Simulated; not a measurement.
# Charge state 0 of P_Si in SiO2 (P3_121)

Aim: the structure, spin and electronic states of P_Si in SiO2 (P3_121) with charge 0. The model is a cell of 72 host atoms with 1 Si taken out and 1 P put in.

Main program and level: unnamed code; plane-wave PAW DFT, r2SCAN, HSE06 and PBE0 form with 0.4 exact exchange; relaxation and single points of a defect supercell.

### 1. Starting point

The cell holds 72 atoms: 23 Si, 48 O and 1 P. Cell: a = 9.842 Å, b = 9.842 Å, c = 10.833 Å, α = 90.0°, β = 90.0°, γ = 120.0°. It derives from SiO2 (space group P3_121). Nearest the centre at fractional (0.266, 0.266, 0.500): P10 at 0.00 Å, O9 at 1.61 Å, O14 at 1.61 Å, O16 at 1.62 Å, O4 at 1.62 Å, Si30 at 3.06 Å, Si38 at 3.06 Å, Si12 at 3.06 Å.

Structure file:

```xyz
72
Lattice="9.8422 0.0000 0.0000 -4.9211 8.5236 0.0000 0.0000 0.0000 10.8331" Properties=species:S:1:pos:R:3 pbc="T T T"
Si    1.3066    2.2631    0.0000
Si   -1.1539    1.9987    3.6110
Si    2.3079    0.0000    1.8055
O     0.3072    1.7610    4.2497
O     0.7818    3.6474    0.6387
O    -1.0891    3.1152    2.4442
O     1.3715    1.1466    1.1668
O     3.2424    0.6144    2.9723
O     2.7678    2.5008    4.7778
P     1.3066    2.2631    5.4165
Si   -1.1539    1.9987    9.0276
Si    2.3079    0.0000    7.2220
O     0.3072    1.7610    9.6663
O     0.7818    3.6474    6.0552
O    -1.0891    3.1152    7.8608
O     1.3715    1.1466    6.5833
O     3.2424    0.6144    8.3889
O     2.7678    2.5008   10.1944
Si   -1.1539    6.5249    0.0000
Si   -3.6145    6.2605    3.6110
Si   -0.1527    4.2618    1.8055
O    -2.1533    6.0228    4.2497
O    -1.6787    7.9092    0.6387
O    -3.5496    7.3770    2.4442
O    -1.0891    5.4084    1.1668
O     0.7818    4.8762    2.9723
O     0.3072    6.7626    4.7778
Si   -1.1539    6.5249    5.4165
Si   -3.6145    6.2605    9.0276
Si   -0.1527    4.2618    7.2220
O    -2.1533    6.0228    9.6663
O    -1.6787    7.9092    6.0552
O    -3.5496    7.3770    7.8608
O    -1.0891    5.4084    6.5833
O     0.7818    4.8762    8.3889
O     0.3072    6.7626   10.1944
Si    6.2277    2.2631    0.0000
Si    3.7672    1.9987    3.6110
Si    7.2290    0.0000    1.8055
O     5.2283    1.7610    4.2497
O     5.7029    3.6474    0.6387
O     3.8320    3.1152    2.4442
O     6.2926    1.1466    1.1668
O     8.1635    0.6144    2.9723
O     7.6889    2.5008    4.7778
Si    6.2277    2.2631    5.4165
Si    3.7672    1.9987    9.0276
Si    7.2290    0.0000    7.2220
O     5.2283    1.7610    9.6663
O     5.7029    3.6474    6.0552
O     3.8320    3.1152    7.8608
O     6.2926    1.1466    6.5833
O     8.1635    0.6144    8.3889
O     7.6889    2.5008   10.1944
Si    3.7672    6.5249    0.0000
Si    1.3066    6.2605    3.6110
Si    4.7684    4.2618    1.8055
O     2.7678    6.0228    4.2497
O     3.2424    7.9092    0.6387
O     1.3715    7.3770    2.4442
O     3.8320    5.4084    1.1668
O     5.7029    4.8762    2.9723
O     5.2283    6.7626    4.7778
Si    3.7672    6.5249    5.4165
Si    1.3066    6.2605    9.0276
Si    4.7684    4.2618    7.2220
O     2.7678    6.0228    9.6663
O     3.2424    7.9092    6.0552
O     1.3715    7.3770    7.8608
O     3.8320    5.4084    6.5833
O     5.7029    4.8762    8.3889
O     5.2283    6.7626   10.1944
```

The host's dielectric constants go in as inputs: (2.49, 2.49, 2.52) for the electrons alone, (4.64, 4.64, 4.86) with the ions, computed on the host (DFPT, PBEsol, on the r2SCAN cell), and a cell off the functional's own equilibrium shifts the ionic part.

The cell's shortest repeat is 9.8 Å.

The total moment is held at 1 μB.

### 2. Relaxation, r2SCAN

Each atom starts 0.05 Å or so off its site in a random direction: a symmetric start keeps its symmetry, and would miss off-centre moves and Jahn–Teller distortions. Forces are taken at one point at (¼, ¼, ¼). The electron count is odd, so at least one spin is unpaired; this run locks the moment at 1 μB.

The input, q0_M1.relax/input.yaml:

```yaml
crystal:
  lattice:
    - [4.92110207, 0.0, 0.0]
    - [-2.46055103, 4.2617994, 0.0]
    - [0.0, 0.0, 5.41653476]
  atoms:
    - { symbol: Si, position: [0.531029, 0.531029, 0.0] }
    - { symbol: Si, position: [0.0, 0.468971, 0.666667] }
    - { symbol: Si, position: [0.468971, 0.0, 0.333333] }
    - { symbol: O, position: [0.269038, 0.413213, 0.784584] }
    - { symbol: O, position: [0.586787, 0.855825, 0.117918] }
    - { symbol: O, position: [0.144175, 0.730962, 0.451251] }
    - { symbol: O, position: [0.413213, 0.269038, 0.215416] }
    - { symbol: O, position: [0.730962, 0.144175, 0.548749] }
    - { symbol: O, position: [0.855825, 0.586787, 0.882082] }
  supercell: [2, 2, 2]
  defects: [{ substitution: { at: 9, symbol: P } }]
basis:
  ecutwfc: 500
  xc_grid: 2
hamiltonian:
  xc: r2scan
  pseudopotentials: { kind: paw, paw: { folder: soft_1 } }
kpoints:
  mp_grid: { grid: [1, 1, 1], shift: [0.25, 0.25, 0.25] }
magnetization:
  spin_polarized: true
  initial_magnetization: 1
  spin_locking: { lock_magnetization: hard }
scf:
  occupations: { method: fixed }
  max_iter: 100
output:
  forces: true
  charged_corrections:
    epsilon: [2.49, 2.49, 2.52]
    static_epsilon: [4.64, 4.64, 4.86]
    defect_position: [0.265514, 0.265514, 0.5]
relax:
  f_tol: 0.02
  max_steps: 60
  random_displacement: { amplitude: 0.05, seed: 8797 }
checkpoint:
  write: "../q0_M1.relax.run"
  compress: false
  write_wavefunctions: true
  write_every: 100000
```

Command:

```sh
$ dft run input.yaml --threads 8 --pin off --max-ram 18841MiB --backend cpu --events-out ev --progress --plain --runs-dir out
```

Numbers of over 12 decimals in the logs are rounded to 6 here.

What it wrote:

```text
[... repeated set-up lines and file paths are left out, and long positions are rounded to six places ...]
Warning: This run holds its total moment fixed (magnetization.spin_locking.lock_magnetization: hard) and mixes its density by anderson or broyden (scf.mixing.algorithm, typed or taken by auto). [...]
Engine: dft, aarch64-unknown-linux-gnu
Pseudopotentials: kind: paw
Pseudopotential: Si, paw, valence charge 4, recommended cutoff 500 eV (meta_gga), soft_1/Si.paw
Pseudopotential: O, paw, valence charge 6, recommended cutoff 500 eV (meta_gga), soft_1/O.paw
Pseudopotential: P, paw, valence charge 5, recommended cutoff 500 eV (meta_gga), soft_1/P.paw
Functional definition: r2SCAN
  parameter k0 = 0.174
  parameter k1 = 0.065
  parameter a1 = 4.9479
  exchange = r2scan_x(k0 = k0, k1 = k1, a1 = a1)
  correlation = r2scan_c
Crystal: 72 atoms, lattice volume = 908.797 Å³
Basis set: ecut = 500 eV, 23025 PW (Γ), exchange–correlation on 144×144×160 points (8 copies of the dense FFT grid, shifted against one another)
Bands: 265, of which v1, the nominal top of the filled ones, is band 193 counted from 1 (192 counted from 0)
Symmetry: 1 space group operations
k-points: 1
Non-local potential: Si, projectors of the file, l = 0: 2, l = 1: 2, l = 2: 1
Non-local potential: O, projectors of the file, l = 0: 2, l = 1: 2, l = 2: 1
Non-local potential: P, projectors of the file, l = 0: 2, l = 1: 2, l = 2: 1
PAW form: soft (Blöchl's): semilocal exchange-correlation on the pseudo side does not see the compensation charge
PAW frozen core: Si, regenerated for the run's functional (the file was generated under x = pbe(κ = 0.804, μ = 0.219515), c = pbe(β = 0.066725))
PAW frozen core: O, regenerated for the run's functional (the file was generated under x = pbe(κ = 0.804, μ = 0.219515), c = pbe(β = 0.066725))
PAW frozen core: P, regenerated for the run's functional (the file was generated under x = pbe(κ = 0.804, μ = 0.219515), c = pbe(β = 0.066725))
PAW one-centre angular grid: Si, 302 points (default); XC on 160 Gauss nodes
PAW one-centre angular grid: O, 302 points (default); XC on 160 Gauss nodes
PAW one-centre angular grid: P, 302 points (default); XC on 160 Gauss nodes
Initial density: superposition of atomic densities (chi_scale 0.1, normalization cell, long waves kept (reshape's long-wave potential 0.05 eV rms))
Starting moments: Σ|m| = 1 μB on 72 of 72 sites
Initial wavefunctions: pseudopotential atomic-orbital guess
Functional: x = r2scan, c = r2scan; τ floored in thin density (d = 2e-4 eV/Å³)
SCF iter   1: F=—  HF=-42862.542665 eV  |F-HF|=—  |Δ(HF+E_count)|=         —  Δρ=6.58e-2 (↑6.49e-2 ↓6.58e-2)  dr2=1.43e2  dr2_τ=4.10e0  dr2_m=1.12e-2  M=1.000 μB ∫|m|=1.003 μB  β_m=1.20  ethr=3.10e-3  ⟨swp⟩=5.0  Hψ=1740  notcnv=0  defer=136
preconditioner: auto → Resta (q_TF=auto, 2.364 Å⁻¹)  ε∞=2.9  [insulator: Δε(μ)=0.535 eV  Ē_g=15.219 eV  n_scr=212 (ndim 8)  ℏωp=20.9 eV  f_vac=0.004  ε∞_Penn≈2.9]
spin=Collinear: Resta preconditioning applied to the charge; magnetization (m = ρ↑ − ρ↓) channel mixes plain (no charge-response kernel on spin).
SCF iter   2: F=—  HF=-42834.853142 eV  |F-HF|=—  |Δ(HF+E_count)|=    2.77e1  Δρ=3.24e-2 (↑3.24e-2 ↓3.22e-2)  dr2=3.61e1  dr2_τ=4.23e-1  dr2_m=2.45e-2  M=1.000 μB ∫|m|=1.055 μB  β_m=1.20  ethr=3.10e-3  ⟨swp⟩=3.0  Hψ=945  notcnv=0  defer=140  κ⁻¹=1.0e0(r=1)
SCF iter   3: F=—  HF=-42832.053977 eV  |F-HF|=—  |Δ(HF+E_count)|=    2.80e0  Δρ=1.63e-2 (↑1.62e-2 ↓1.63e-2)  dr2=4.96e0  dr2_τ=8.67e-2  dr2_m=2.23e-3  M=1.000 μB ∫|m|=1.204 μB  β_m=1.20  ethr=3.10e-3  ⟨swp⟩=4.0  Hψ=1088  notcnv=0  defer=137  κ⁻¹=4.8e-2(r=2)
SCF iter   4: F=—  HF=-42832.657786 eV  |F-HF|=—  |Δ(HF+E_count)|=   6.04e-1  Δρ=1.04e-2 (↑1.04e-2 ↓1.00e-2)  dr2=1.58e0  dr2_τ=3.87e-2  dr2_m=1.58e-3  M=1.000 μB ∫|m|=1.134 μB  β_m=1.20  ethr=1.29e-3  ⟨swp⟩=2.0  Hψ=551  notcnv=0  defer=141  κ⁻¹=7.3e-3(r=3)
SCF iter   5: F=—  HF=-42832.945132 eV  |F-HF|=—  |Δ(HF+E_count)|=   2.87e-1  Δρ=1.39e-3 (↑1.39e-3 ↓1.27e-3)  dr2=6.02e-2  dr2_τ=1.06e-3  dr2_m=1.23e-3  M=1.000 μB ∫|m|=1.096 μB  β_m=1.20  ethr=4.11e-4  ⟨swp⟩=3.0  Hψ=695  notcnv=0  defer=141  κ⁻¹=3.4e-4(r=4)
SCF iter   6: F=—  HF=-42832.964576 eV  |F-HF|=—  |Δ(HF+E_count)|=   1.94e-2  Δρ=8.85e-4 (↑8.85e-4 ↓8.72e-4)  dr2=1.71e-2  dr2_τ=5.14e-4  dr2_m=1.76e-4  M=1.000 μB ∫|m|=1.086 μB  β_m=1.20  ethr=1.56e-5  ⟨swp⟩=4.0  Hψ=862  notcnv=0  defer=141  κ⁻¹=1.8e-4(r=5)
SCF iter   7: F=—  HF=-42832.973438 eV  |F-HF|=—  |Δ(HF+E_count)|=   8.86e-3  Δρ=4.97e-4 (↑4.97e-4 ↓4.77e-4)  dr2=5.14e-3  dr2_τ=1.29e-4  dr2_m=5.16e-5  M=1.000 μB ∫|m|=1.090 μB  β_m=1.20  ethr=4.44e-6  ⟨swp⟩=3.0  Hψ=744  notcnv=0  defer=141  κ⁻¹=1.6e-5(r=6)
SCF iter   8: F=—  HF=-42832.977134 eV  |F-HF|=—  |Δ(HF+E_count)|=   3.70e-3  Δρ=2.15e-4 (↑2.09e-4 ↓2.15e-4)  dr2=1.07e-3  dr2_τ=2.88e-5  dr2_m=2.04e-5  M=1.000 μB ∫|m|=1.088 μB  β_m=1.20  ethr=1.34e-6  ⟨swp⟩=2.5  Hψ=810  notcnv=0  defer=141  κ⁻¹=8.3e-6(r=7)
SCF iter   9: F=—  HF=-42832.978155 eV  |F-HF|=—  |Δ(HF+E_count)|=   1.02e-3  Δρ=8.59e-5 (↑8.59e-5 ↓7.59e-5)  dr2=1.42e-4  dr2_τ=3.27e-6  dr2_m=7.32e-6  M=1.000 μB ∫|m|=1.088 μB  β_m=1.20  ethr=2.78e-7  ⟨swp⟩=2.0  Hψ=739  notcnv=0  defer=141  κ⁻¹=2.4e-6(r=8)
SCF iter  10: F=—  HF=-42832.978255 eV  |F-HF|=—  |Δ(HF+E_count)|=   1.01e-4  Δρ=4.65e-5 (↑4.65e-5 ↓4.26e-5)  dr2=4.94e-5  dr2_τ=9.77e-7  dr2_m=8.21e-7  M=1.000 μB ∫|m|=1.088 μB  β_m=1.20  ethr=3.68e-8  ⟨swp⟩=2.5  Hψ=776  notcnv=0  defer=141  κ⁻¹=8.3e-7(r=8)
SCF iter  11: F=—  HF=-42832.978280 eV  |F-HF|=—  |Δ(HF+E_count)|=   2.49e-5  Δρ=2.43e-5 (↑2.15e-5 ↓2.43e-5)  dr2=1.39e-5  dr2_τ=2.87e-7  dr2_m=1.69e-7  M=1.000 μB ∫|m|=1.088 μB  β_m=1.20  ethr=1.28e-8  ⟨swp⟩=2.0  Hψ=782  notcnv=0  defer=141  κ⁻¹=3.0e-6(r=8)
SCF iter  12: F=—  HF=-42832.978289 eV  |F-HF|=—  |Δ(HF+E_count)|=   9.00e-6  Δρ=1.24e-5 (↑1.24e-5 ↓9.26e-6)  dr2=2.31e-6  dr2_τ=7.24e-8  dr2_m=2.94e-7  M=1.000 μB ∫|m|=1.088 μB  β_m=1.20  ethr=2.60e-9  ⟨swp⟩=4.5  Hψ=1598  notcnv=0  κ⁻¹=1.4e-6(r=8)
SCF iter  13: F=—  HF=-42832.978290 eV  |F-HF|=—  |Δ(HF+E_count)|=   1.20e-6  Δρ=9.11e-6 (↑9.11e-6 ↓6.66e-6)  dr2=1.72e-6  dr2_τ=3.15e-8  dr2_m=5.56e-8  M=1.000 μB ∫|m|=1.088 μB  β_m=1.20  ethr=5.99e-10  ⟨swp⟩=4.0  Hψ=1487  notcnv=0  κ⁻¹=7.1e-6(r=8)
SCF iter  14: F=-42832.978291 eV  HF=-42832.978291 eV  |F-HF|=2.42e-7  |Δ(HF+E_count)|=   1.17e-6  Δρ=5.04e-6 (↑5.04e-6 ↓4.79e-6)  dr2=5.81e-7  dr2_τ=1.19e-8  dr2_m=1.38e-8  M=1.000 μB ∫|m|=1.088 μB  ethr=4.47e-10  ⟨swp⟩=4.0  Hψ=1295  notcnv=0
SCF 1 converged in 14 iterations: F = -42832.978291 eV  dr2 = 5.81e-7
[...]
relax step  20: F+E_penalty+E_count = -42837.11982520 eV  Δ(F+E_penalty+E_count) = -2.117e-3 eV  max|allowed force component| = 1.287e-1 eV/Å  Δτ_max = 0.0268 Å  (7 SCF iters, dr2 threshold 8.66e-6 eV, accepted)
relax step  21: F+E_penalty+E_count = -42837.12005755 eV  Δ(F+E_penalty+E_count) = -2.324e-4 eV  max|allowed force component| = 1.177e-1 eV/Å  Δτ_max = 0.0116 Å  (6 SCF iters, dr2 threshold 1.22e-5 eV, accepted)
relax step  22: F+E_penalty+E_count = -42837.12048940 eV  Δ(F+E_penalty+E_count) = -4.318e-4 eV  max|allowed force component| = 3.724e-2 eV/Å  Δτ_max = 0.0091 Å  (5 SCF iters, dr2 threshold 1.02e-5 eV, accepted)
SCF iter   1: F=—  HF=-42837.119644 eV  |F-HF|=—  |Δ(HF+E_count)|=         —  Δρ=1.07e-4 (↑1.07e-4 ↓1.07e-4)  dr2=2.59e-4  dr2_τ=8.56e-4  dr2_m=8.79e-6  M=1.000 μB ∫|m|=1.101 μB  β_m=1.20  ethr=7.38e-7  ⟨swp⟩=5.0  Hψ=1053  notcnv=0  defer=141
SCF iter   2: F=—  HF=-42837.119861 eV  |F-HF|=—  |Δ(HF+E_count)|=   2.17e-4  Δρ=7.97e-5 (↑7.95e-5 ↓7.97e-5)  dr2=1.63e-4  dr2_τ=1.46e-6  dr2_m=1.00e-7  M=1.000 μB ∫|m|=1.101 μB  β_m=1.20  ethr=6.73e-8  ⟨swp⟩=2.5  Hψ=936  notcnv=0  defer=141  κ⁻¹=1.0e0(r=1)
SCF iter   3: F=—  HF=-42837.119823 eV  |F-HF|=—  |Δ(HF+E_count)|=   3.86e-5  Δρ=3.87e-5 (↑3.87e-5 ↓3.86e-5)  dr2=3.53e-5  dr2_τ=6.64e-7  dr2_m=3.12e-8  M=1.000 μB ∫|m|=1.101 μB  β_m=1.20  ethr=4.23e-8  ⟨swp⟩=2.0  Hψ=686  notcnv=0  defer=136  κ⁻¹=5.5e-2(r=2)
SCF iter   4: F=—  HF=-42837.120565 eV  |F-HF|=—  |Δ(HF+E_count)|=   7.43e-4  Δρ=1.31e-5 (↑1.31e-5 ↓1.30e-5)  dr2=2.28e-6  dr2_τ=6.06e-8  dr2_m=1.89e-8  M=1.000 μB ∫|m|=1.101 μB  β_m=1.20  ethr=9.18e-9  ⟨swp⟩=2.5  Hψ=783  notcnv=0  defer=134  κ⁻¹=8.8e-4(r=3)
SCF iter   5: F=—  HF=-42837.120566 eV  |F-HF|=—  |Δ(HF+E_count)|=   6.96e-7  Δρ=6.53e-6 (↑6.28e-6 ↓6.53e-6)  dr2=5.74e-7  dr2_τ=1.64e-8  dr2_m=2.49e-9  M=1.000 μB ∫|m|=1.101 μB  β_m=1.20  ethr=5.93e-10  ⟨swp⟩=2.0  Hψ=782  notcnv=0  defer=134  κ⁻¹=2.9e-4(r=4)
SCF iter   6: F=—  HF=-42837.120566 eV  |F-HF|=—  |Δ(HF+E_count)|=   1.75e-7  Δρ=2.14e-6 (↑2.11e-6 ↓2.14e-6)  dr2=7.87e-8  dr2_τ=2.07e-9  dr2_m=2.01e-9  M=1.000 μB ∫|m|=1.101 μB  β_m=1.20  ethr=2.60e-11  ⟨swp⟩=3.5  Hψ=1702  notcnv=0  κ⁻¹=6.7e-5(r=5)
SCF iter   7: F=-42837.120566 eV  HF=-42837.120566 eV  |F-HF|=1.06e-8  |Δ(HF+E_count)|=   4.94e-8  Δρ=6.04e-7 (↑5.95e-7 ↓6.04e-7)  dr2=8.03e-9  dr2_τ=2.78e-10  dr2_m=2.55e-10  M=1.000 μB ∫|m|=1.101 μB  ethr=2.04e-11  ⟨swp⟩=4.5  Hψ=1503  notcnv=0
SCF 23 converged in 7 iterations: F = -42837.120566 eV  dr2 = 8.03e-9
relax step  23: F+E_penalty+E_count = -42837.12056613 eV  Δ(F+E_penalty+E_count) = -7.673e-5 eV  max|allowed force component| = 7.653e-3 eV/Å  Δτ_max = 0.0032 Å  (7 SCF iters, accepted)
NSCF: frozen V_eff on 1 k-points
the band table was solved once a step of the walk had ended and its energy, with any forces and stress, was formed, with the checks that follow a solve (2876 applications of the Hamiltonian). They found nothing against the state; [...]
iter 1 solved again at ethr=2.10e-12 eV; its pass at ethr=3.10e-3 eV (dr2=8.07e-9 eV) is discarded
SCF iter   1: F=—  HF=-42837.120566 eV  |F-HF|=—  |Δ(HF+E_count)|=         —  Δρ=6.04e-7 (↑5.95e-7 ↓6.04e-7)  dr2=8.03e-9  dr2_τ=2.77e-10  dr2_m=2.55e-10  M=1.000 μB ∫|m|=1.101 μB  β_m=1.20  ethr=2.10e-12  ⟨swp⟩=2.0  Hψ=1764  notcnv=0
SCF iter   2: F=-42837.120566 eV  HF=-42837.120566 eV  |F-HF|=6.00e-9  |Δ(HF+E_count)|=   5.90e-9  Δρ=4.32e-7 (↑4.32e-7 ↓4.29e-7)  dr2=4.79e-9  dr2_τ=1.03e-10  dr2_m=2.75e-11  M=1.000 μB ∫|m|=1.101 μB  ethr=2.09e-12  ⟨swp⟩=3.0  Hψ=1117  notcnv=0
SCF 24 converged in 2 iterations: F = -42837.120566 eV  dr2 = 4.79e-9
NSCF: frozen V_eff on 1 k-points
the band table was solved once a step of the walk had ended and its energy, with any forces and stress, was formed, with the checks that follow a solve (1860 applications of the Hamiltonian). They found nothing against the state; [...]
SCF converged after 2 iterations
Stability not checked: this state was not tested for a lower state beside it, because the mixer in use, unlike msr1, does not test its closes by its own steps (another_mixer; see scf.mixing.algorithm and scf.lower_state_search)
Magnetization: 1.0000 μB (193.0000 up, 192.0000 down)
Absolute magnetization: 1.1046 μB (∫|ρ↑−ρ↓|, with the PAW one-centre terms)
Spin contamination: 0.0052 ħ² per cell (⟨S²⟩ above its minimum at these occupations)
Per-site moments (μB) at R_I (Å): [(1.7507682804428172e-5, 0.664403), (-0.000917651, 0.663415), (-4.683590780212296e-6, 0.663926), [... 69 left out ...]
Free energy (F): -42837.120566 eV
Harris-Foulkes:  -42837.120566 eV  (|F-HF|=6.00e-9)
Internal energy: -42837.120566 eV  (E = F + TS)
E sigma→0 (E₀):  -42837.120566 eV
Fermi energy:    5.661351 (↑ 5.661351, ↓ 2.076777) eV
--- Per-component energies (eV) ---
  E_band       = -1945.879892
  E_kinetic    = 9429.314460
  E_local      = -23546.736988  (includes V_loc(G=0)·N_el)
  E_nonlocal   = 2998.614385
  E_hartree    = 8647.737413
  E_xc         = -4736.724001
  E_vxc        = -6237.711294  (∫ρ·V_xc dr)
  E_paw        = -20450.899033  (= ΣΔE_a)
  E_vpaw       = -2275.069978  (= ΣTr[D̂ρ^β])
  E_aug_tail   = 0.013532  (compensation charges beyond the density's cutoff)
  E_vtau       = 390.220891  (kinetic-family band-sum trace: ∫τ·v_τ [+ j·A + Jᵃ·Aᵃ] dr)
  E_ewald      = -15175.058356
  E_core_change = -3.381978  (= ΣΔE_core)
  E_smearing   = -0.000000  (= −TS)
  E_closure    = 0.000000  (closes the sum)
  Σ components = -42837.120566   (vs F -42837.120566, Δ=0.00e0)
--- Forces (eV/Å), atoms counted from 1 ---
  atom   1  Si    -0.00003063     0.00054344    -0.00005723
  atom   2  Si     0.00157194     0.00095904     0.00061469
  [... 1 atom left out ...]
  atom   4  O      0.00182348    -0.00151741    -0.00076540
  [... 4 atoms left out ...]
  atom   9  O     -0.00224206    -0.00232480    -0.00173490
  atom  10  P      0.00096076     0.00767766    -0.00177418
  [... 1 atom left out ...]
  atom  12  Si     0.00115748     0.00013634    -0.00115650
  [... 1 atom left out ...]
  atom  14  O     -0.00034367    -0.00115966     0.00090428
  [... 1 atom left out ...]
  atom  16  O      0.00111160    -0.00473293     0.00137392
  [... 13 atoms left out ...]
  atom  30  Si    -0.00000736     0.00049771     0.00011360
  [... 1 atom left out ...]
  atom  32  O     -0.00074732     0.00085131     0.00042516
  [... 5 atoms left out ...]
  atom  38  Si    -0.00016432    -0.00108957     0.00038872
  [... 34 atoms left out ...]
  max |Σ_I F_I| component: 1.16e-3 eV/Å
--- Band table (eV) ---
  k-point 0 ↑: bands = ["-18.8106", "-18.1360", "-18.0155", "-17.9866", [... 257 left out ...] "14.9394", "14.9908", "15.0516", "15.0950"]
  k-point 0 ↓: bands = ["-18.6937", "-18.1319", "-18.0096", "-17.9848", [... 257 left out ...] "14.9565", "15.0057", "15.0583", "15.1031"]
--- Relaxed structure (23 steps of the walk, 19 accepted, 0 SCFs on fresh bases) ---
  F+E_penalty+E_count = -42837.12056613 eV   max|allowed force component| = 7.653e-3 eV/Å
  atoms:
    - { symbol: Si, position: [0.263513, 0.264314, -0.000823] }
    - { symbol: Si, position: [-0.003779, 0.224290, 0.328817] }
    [... 1 atom left out ...]
    - { symbol: O, position: [0.126952, 0.180735, 0.378539] }
    [... 4 atoms left out ...]
    - { symbol: O, position: [0.408413, 0.299996, 0.440284] }
    - { symbol: P, position: [0.248495, 0.272676, 0.499304] }
    [... 1 atom left out ...]
    - { symbol: Si, position: [0.231494, 0.000387, 0.658595] }
    [... 1 atom left out ...]
    - { symbol: O, position: [0.334052, 0.415110, 0.605112] }
    [... 1 atom left out ...]
    - { symbol: O, position: [0.194871, 0.123548, 0.585896] }
    [... 13 atoms left out ...]
    - { symbol: Si, position: [0.244055, 0.494408, 0.676084] }
    [... 1 atom left out ...]
    - { symbol: O, position: [0.286787, 0.913083, 0.562343] }
    [... 5 atoms left out ...]
    - { symbol: Si, position: [0.489777, 0.240758, 0.337758] }
    [... 34 atoms left out ...]
```

The job ended after 8.3 min (8 threads of Arm Neoverse V1, shared host; peak memory 3.7 GiB).

(Continued in part 2 of 3.)

[Logs are printed without paths, hosts, clocks, repeated set-up lines and the standing remarks that a program may print on its own settings, such as how far it seeks lower states.]

[Hosts, paths, dates, database ids (printed as entryN), source tags and the programs' standing remarks are cut or masked in the printed files.]

[A defect's name tells the site on which it was built; relaxed atoms can leave that site.]

[For some hosts the program warned that the k-mesh of the response run may be too coarse for force constants and the static dielectric constant; such warnings are not shown here.]
